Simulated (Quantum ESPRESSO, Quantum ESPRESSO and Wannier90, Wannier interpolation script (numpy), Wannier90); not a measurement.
**Cs: Hall response under strain**

Aim: follow the Hall conductivities of Cs as the cell is strained.

Main program and level: Quantum ESPRESSO and Wannier90; PBE, plane waves, spinors with spin–orbit coupling; Wannier interpolation.

## (1) The structure

The structure is cubic, space group Im-3m (No. 229). Conventional cell: a = 6.067 Å, b = 6.067 Å, c = 6.067 Å, α = 90.00°, β = 90.00°, γ = 90.00°.

The cell is taken from the Crystallography Open Database. 

## (2) SCF on spinors, Quantum ESPRESSO

Without spin–orbit coupling the spin Hall conductivity of a non-magnetic crystal vanishes, so the run uses two-component states. It also sets the energy scale for the windows of the Wannier step.

scf.in reads:

```
&control
  calculation = 'scf', prefix = 'w', outdir = './tmp', pseudo_dir = './pseudo'
/
&system
  ibrav = 0, nat = 1, ntyp = 1
  ecutwfc = 43
  occupations = 'smearing', smearing = 'fd', degauss = 0.003675
  nbnd = 19
  noncolin = .true., lspinorb = .true.
/
&electrons
  conv_thr = 1e-09, mixing_beta = 0.4, mixing_mode = 'plain', electron_maxstep = 100
/
CELL_PARAMETERS angstrom
 -3.03350000 3.03350000 3.03350000
 3.03350000 -3.03350000 3.03350000
 3.03350000 3.03350000 -3.03350000
ATOMIC_SPECIES
 Cs 1.0 Cs.upf
ATOMIC_POSITIONS crystal
 Cs 0.00000000 0.00000000 0.00000000
K_POINTS automatic
 5 5 5 0 0 0
```

Started as:

```console
$ OMP_NUM_THREADS=1 mpirun -n 4 pw.x -nk 4 -in scf.in > scf.out
```

What it wrote:

```text
[excerpt: banner, timings and solver notes left out]
Program PWSCF v.7.5 starts
     bravais-lattice index     =            0
     lattice parameter (alat)  =       9.9290  a.u.
     unit-cell volume          =     753.5093 (a.u.)^3
     number of atoms/cell      =            1
     number of atomic types    =            1
     number of electrons       =         9.00
     number of Kohn-Sham states=           19
[...]
Called by electrons:
     Called by c_bands:
     Called by *egterg:
     Called by h_psi:
                                        0.00s GPU  (     149 calls)
     General routines
     Parallel routines
=------------------------------------------------------------------------------=
   JOB DONE.
=------------------------------------------------------------------------------=
=------------------------------------------------------------------------------=
   JOB DONE.
=------------------------------------------------------------------------------=
[key lines of the parts left out:]
!    total energy              =     -46.78467590 Ry
the Fermi energy is     2.4278 ev
convergence has been achieved in   7 iterations
```

Run time: 9.3 s. Hardware: 4 MPI ranks of Arm Neoverse V2, shared host; 37 s of CPU time.

Read from the output:

| Item | Value |
| --- | --- |
| Fermi energy | 2.428 eV |

The run, held to time reversal, converged; its Fermi energy lies at 2.43 eV on this program's zero.

## (3) States on the Wannier mesh

This interface needs every point of a uniform mesh, without symmetry, and many empty states for the outer window.

nscf.in reads:

```
&control
  calculation = 'nscf', prefix = 'w', outdir = './tmp', pseudo_dir = './pseudo', verbosity = 'low'
/
&system
  ibrav = 0, nat = 1, ntyp = 1
  ecutwfc = 43
  occupations = 'smearing', smearing = 'fd', degauss = 0.003675
  nbnd = 26
  noncolin = .true., lspinorb = .true.
  nosym = .true., noinv = .true.
/
&electrons
  conv_thr = 1e-09, mixing_beta = 0.4, mixing_mode = 'plain', electron_maxstep = 100, diago_full_acc = .true.
/
CELL_PARAMETERS angstrom
 -3.03350000 3.03350000 3.03350000
 3.03350000 -3.03350000 3.03350000
 3.03350000 3.03350000 -3.03350000
ATOMIC_SPECIES
 Cs 1.0 Cs.upf
ATOMIC_POSITIONS crystal
 Cs 0.00000000 0.00000000 0.00000000
K_POINTS crystal
27
 0.0000000000 0.0000000000 0.0000000000 0.03703704
 0.0000000000 0.0000000000 0.3333333333 0.03703704
 0.0000000000 0.0000000000 0.6666666667 0.03703704
 ... (the rest of the uniform mesh)
```

Started as:

```console
$ OMP_NUM_THREADS=1 mpirun -n 4 pw.x -nk 4 -in nscf.in > nscf.out
```

What it wrote:

```text
[excerpt: banner, timings and solver notes left out]
[banner, memory and clock lines left out]
     bravais-lattice index     =            0
     lattice parameter (alat)  =       9.9290  a.u.
     unit-cell volume          =     753.5093 (a.u.)^3
     number of atoms/cell      =            1
     number of atomic types    =            1
     number of electrons       =         9.00
     number of Kohn-Sham states=           26
     kinetic-energy cutoff     =      43.0000  Ry
     charge density cutoff     =     172.0000  Ry
[...]
8.3454   8.3454
          k = 1.1547 1.1547 1.1547 (  3595 PWs)   bands (ev):
   -21.4279 -21.4279  -9.3988  -9.3988  -7.8148  -7.8148  -7.7488  -7.7488
     3.2185   3.2185   3.2409   3.2409   3.3258   3.3258   5.7703   5.7703
     5.9196   5.9196   5.9684   5.9684   7.7097   7.7097   7.7397   7.7397
     8.4486   8.4486
     the Fermi energy is     2.4879 ev
     (compare with:     2.4278 eV, computed in scf)
     XML data file, pseudopotentials, collected wavefunctions
                                        0.00s GPU  (     549 calls)
                                        0.00s GPU  (     549 calls)
```

The job ended after 43 s (4 MPI ranks; 2.9 min of CPU time).

## (4) The interface to Wannier90

Overlaps between neighbouring points give spreads and the position operator; the spin matrices serve the spin current.

pw2wan.in reads:

```
&inputpp
  outdir = './tmp', prefix = 'w', seedname = 'w'
  write_mmn = .true., write_amn = .true., write_spn = .true., spn_formatted = .true.
/
```

Started as:

```console
$ OMP_NUM_THREADS=1 mpirun -n 4 pw2wannier90.x -in pw2wan.in > pw2wannier90.out
```

What it wrote:

```text
[excerpt: banner, timings and solver notes left out]
[banner, memory and clock lines left out]
     Reading nscf_save data
     ./tmp/w.save/
     IMPORTANT: XC functional enforced from input :
     Exchange-correlation= PBE
                           (   1   4   3   4   0   0   0)
     Any further DFT definition will be discarded
     Please, verify this is what you really want
     Reading collected, re-writing distributed wavefunctions
      Spin CASE ( non-collinear )
  Wannier mode is: standalone
  -----------------
  *** Reading nnkp
  -----------------
[...]
0.000000    0.000000    0.000000  1  1  1    1.000000
[... cut ...]
  *** Compute  A projections
  Number of local k points =       27
  AMN calculated
  ---------------
  *** Compute  M
  ---------------
  Number of local k points =       27
  MMN calculated
  ------------------
  *** Compute  Spin
  ------------------
  Number of local k points =       27
  SPIN calculated
  *** Orbital terms are not computed
  *** SHC terms are not computed
  ----------------
  *** Write bands
  ----------------
  *** Plot info is not printed
  *** Parity info is not printed
  ------------
  *** Stop pp
  ------------
     Internal routines:
     Internal routines:
```

Wall time 5.3 s (4 MPI ranks); 21 s of CPU time.

## (5) Wannier90

The subspace is chosen for smoothness across the zone with the frozen states kept; with no localisation steps the functions are the projections of the trial orbitals on that subspace.

w.win reads:

```
num_wann = 8
num_bands = 18
exclude_bands = 1-8
dis_win_max = 7.67
dis_froz_max = 4.77
dis_num_iter = 100
dis_conv_tol = 1e-7
dis_mix_ratio = 0.8
num_iter = 0
conv_tol = 1e-6
conv_window = 4
num_print_cycles = 50
guiding_centres = true
spinors = true
spn_formatted = true
write_u_matrices = true
begin projections
f=0.000000,0.000000,0.000000:s;p
end projections
begin unit_cell_cart
ang
 -3.03350000 3.03350000 3.03350000
 3.03350000 -3.03350000 3.03350000
 3.03350000 3.03350000 -3.03350000
end unit_cell_cart
begin atoms_frac
Cs 0.00000000 0.00000000 0.00000000
end atoms_frac
mp_grid = 3 3 3
begin kpoints
 0.0000000000 0.0000000000 0.0000000000
 0.0000000000 0.0000000000 0.3333333333
 0.0000000000 0.0000000000 0.6666666667
 ... (the rest of the uniform mesh)
end kpoints
```

Started as:

```console
$ OMP_NUM_THREADS=1 mpirun -n 4 wannier90.x w > wannier90.out
```

What it wrote:

```text
[excerpt: banners, tables of k-points and intermediate centres left out]
                                    SYSTEM
                                    ------
                              Lattice Vectors (Ang)
                    a_1    -3.033500   3.033500   3.033500
                    a_2     3.033500  -3.033500   3.033500
                    a_3     3.033500   3.033500  -3.033500
                   Unit Cell Volume:     111.65855  (Ang^3)
                        Reciprocal-Space Vectors (Ang^-1)
                    b_1     0.000000   1.035633   1.035633
[...]
 All done: wannier90 exiting
```

Wannier90's subspace iteration was stopped at its cap, which is common practice; the check of the interpolation is the first test of the model.

This step gave:

| Quantity | Value |
| --- | --- |
| gauge-invariant spread | 33.20 Å² |
| diagonal spread | 99.33 Å² |
| off-diagonal spread | 47.23 Å² |
| total spread | 179.8 Å² |

Interpolated by postw90 (geninterp) along a path through the zone, the model misses the run's bands near the Fermi energy by 273 meV r.m.s. (1044 meV at most).

## (6) Sums over the zone

Now the model is summed over the zone. Several meshes show the convergence; the finer ones use the symmetry of the state to skip equivalent points.

A script takes Wannier90's subspace and gauge as they are, with no iterations of its own, and reads the exact spin matrices. Pairs of states closer than 0.02 eV are damped in the spin and orbital sums (the key broadening serves the optics alone). Meshes are rounded to multiples of the Wannier mesh, and the results are averaged over the point group, which imposes its zeros and equalities. The key l_leaves_out drops the listed p shells from the orbital operator. 

berry.in reads:

```
seed = w
model = wannier90
reduce_mesh = true
fermi_energy = 2.42779
temperature = 300
threads = 4
electrons = 1
meshes = 24 24 24  48 48 48  72 72 72
outer_window = 0.47 7.67
frozen_window = 0.47 4.77
l_leaves_out = 2  # p shells of the metals
broadening = 0.2
```

Started as:

```console
$ python berry.py berry.in
```

What it wrote:

```text
Wannier interpolation of Berry-phase quantities

 bands 18, functions 8, k-points 27 (3 3 3), neighbours 12
 states in the outer window: 12 to 14; frozen: 2 to 6
 subspace: Omega_I = 33.2007 A^2 [...]; least singular value of the projections 9.80e-11; [...]; share on the trial orbitals 0.6644
 total spread 178.2300 A^2
   n      centre (A)                     spread (A^2)
   1    0.0000    0.0003    0.0002    12.6578
   2    0.0001    0.0005    0.0000    13.5681
   3   -0.5055    0.0000   -0.5057    28.9166
   4    0.5055   -0.3370    0.1684    30.8247
   5    0.0000   -0.3371   -0.6741    22.3535
   6   -0.6741    0.0000   -0.3370    23.6711
[...]
sums are averaged over 96 operations of the point group (48 with time reversal)
 Fermi level of the model for 1 electrons at 300 K: 2.3938 eV (-34 meV from the typed one)
 model ready after 0 s

 anomalous Hall conductivity at the Fermi level (S/cm)
   mesh            T = 0: yz          zx          xy    |  T: yz          zx          xy       seconds   points summed
   24   24   24          0.0         0.0         0.0  |         0.0         0.0         0.0       0.6     13824
   48   48   48          0.0         0.0         0.0  |         0.0         0.0         0.0       0.3      3915
   72   72   72          0.0         0.0         0.0  |         0.0         0.0         0.0       0.5     11151
 mesh 24 24 24: spin Hall z:xy x:yz y:zx       0.7       0.7       0.7; orbital       0.0       0.0       0.0; Nernst   0.000   0.000   0.000
 mesh 48 48 48: spin Hall z:xy x:yz y:zx     -20.5     -20.5     -20.5; orbital       0.0       0.0       0.0; Nernst   0.000   0.000   0.000
 mesh 72 72 72: spin Hall z:xy x:yz y:zx     -28.0     -28.0     -28.0; orbital       0.0       0.0       0.0; Nernst   0.000   0.000   0.000
 largest part removed by the averaging on the shifted mesh 24 24 24 (noise of model and mesh): ahc 79, shc 310, ohc 0

 at the Fermi level, T = 300 K: states below 1.003, density of states 1.295 /eV a cell
[...]
plasma energies xx yy zz (eV):    3.293    3.293    3.293
[...]
spin Hall conductivity ((hbar/e) S/cm); rows current, columns field
   x         0.0        0.0        0.0
             0.0        0.0      -28.0
             0.0       28.0        0.0
   y         0.0        0.0       28.0
             0.0        0.0        0.0
           -28.0        0.0        0.0
   z         0.0      -28.0        0.0
            28.0        0.0        0.0
             0.0        0.0        0.0
 orbital (atom-centred) Hall conductivity ((hbar/e) S/cm); rows current, columns field
   x         0.0        0.0        0.0
             0.0        0.0        0.0
             0.0        0.0        0.0
   y         0.0        0.0        0.0
             0.0        0.0        0.0
             0.0        0.0        0.0
   z         0.0        0.0        0.0
             0.0        0.0        0.0
             0.0        0.0        0.0
[...]
done after 2 s
```

It took 1.9 s on 4 threads; peak memory 0.09 GiB.

The model misses the run's bands near the Fermi energy by more than 50 meV r.m.s. or 400 meV, so its sums are not taken as properties.

Read from the output:

| Item | Value |
| --- | --- |
| least singular value of the projections | 9.80e-11 |
| miss along the path near the Fermi energy, r.m.s. | 0.273 eV |
| miss along the path near the Fermi energy, largest | 1.044 eV |

## (7) Self-consistent run, Quantum ESPRESSO

The cell is changed (volume strain +0.060, counted from the unstrained cell), and the chain is run anew.

The cell differs from the one that the last finished run ended in (a 5.254 → 5.357 Å, b 5.254 → 5.357 Å, c 5.254 → 5.357 Å).

scf.in, as its differences from that of step 2:

```diff
@@ -14,5 +14,5 @@
 CELL_PARAMETERS angstrom
- -3.03350000 3.03350000 3.03350000
- 3.03350000 -3.03350000 3.03350000
- 3.03350000 3.03350000 -3.03350000
+ -3.09299550 3.09299550 3.09299550
+ 3.09299550 -3.09299550 3.09299550
+ 3.09299550 3.09299550 -3.09299550
 ATOMIC_SPECIES
```

Started as:

```console
$ OMP_NUM_THREADS=1 mpirun -n 4 pw.x -nk 4 -in scf.in > scf.out
```

What it wrote:

```text
[excerpt: banner, timings and solver notes left out]
[banner, memory and clock lines left out]
     bravais-lattice index     =            0
     lattice parameter (alat)  =      10.1237  a.u.
     unit-cell volume          =     798.7198 (a.u.)^3
     number of atoms/cell      =            1
     number of atomic types    =            1
     number of electrons       =         9.00
     number of Kohn-Sham states=           19
[...]
The total energy is F=E-TS. E is the sum of the following terms:
     one-electron contribution =     -18.05525237 Ry
     hartree contribution      =      10.17570125 Ry
     xc contribution           =     -13.68765795 Ry
     ewald contribution        =     -25.21661481 Ry
     convergence has been achieved in   7 iterations
     XML data file, charge density, pseudopotentials, collected wavefunctions
                                        0.00s GPU  (     137 calls)
                                        0.00s GPU  (     137 calls)
[key lines of the parts left out:]
!    total energy              =     -46.78472913 Ry
the Fermi energy is     2.1716 ev
```

Wall time 9.6 s (4 MPI ranks).

Read from the output:

* Fermi energy: 2.172 eV

The run, held to time reversal, converged; its Fermi energy lies at 2.17 eV on this program's zero.

## (8) Wannier90

Wannier90 is run for this member, with no localisation steps.

w.win, as its differences from that of step 5:

```diff
@@ -3,4 +3,4 @@
 exclude_bands = 1-8
-dis_win_max = 7.67
-dis_froz_max = 4.77
+dis_win_max = 7.31
+dis_froz_max = 4.45
 dis_num_iter = 100
@@ -21,5 +21,5 @@
 ang
- -3.03350000 3.03350000 3.03350000
- 3.03350000 -3.03350000 3.03350000
- 3.03350000 3.03350000 -3.03350000
+ -3.09299550 3.09299550 3.09299550
+ 3.09299550 -3.09299550 3.09299550
+ 3.09299550 3.09299550 -3.09299550
 end unit_cell_cart
```

Started as:

```console
$ OMP_NUM_THREADS=1 mpirun -n 4 wannier90.x w > wannier90.out
```

What it wrote:

```text
[excerpt: banners, tables of k-points and intermediate centres left out]
                                    SYSTEM
                                    ------
                              Lattice Vectors (Ang)
                    a_1    -3.092995   3.092995   3.092995
                    a_2     3.092995  -3.092995   3.092995
                    a_3     3.092995   3.092995  -3.092995
                   Unit Cell Volume:     118.35806  (Ang^3)
                        Reciprocal-Space Vectors (Ang^-1)
                    b_1    -0.000000   1.015712   1.015712
[...]
 All done: wannier90 exiting
```

Wannier90's subspace iteration was stopped at its cap, which is common practice; the check of the interpolation is the first test of the model.

This step gave:

```yaml
gauge_invariant_spread: 34.57 Å²
diagonal_spread: 109.1 Å²
off_diagonal_spread: 49.06 Å²
total_spread: 192.7 Å²
```

Interpolated by postw90 (geninterp) along a path through the zone, the model misses the run's bands near the Fermi energy by 254 meV r.m.s. (912 meV at most).

(Part 1 of 2 ends here.)

[Logs and program files are shortened in this print: banners, set-up blocks, solver, clock and traceback lines can be left out without a mark of their own.]

[Logs are printed without paths, hosts, clocks, repeated set-up lines and the standing remarks that a program may print on its own settings, such as how far it seeks lower states.]

[Hosts, paths, dates, database ids (printed as entryN), source tags and the programs' standing remarks are cut or masked in the printed files.]

[Where a cell is said to come from a database of computed structures, the database is the Materials Project.]

[Lattice constants of own cells that a recipe calls measured were typed without a cited source.]
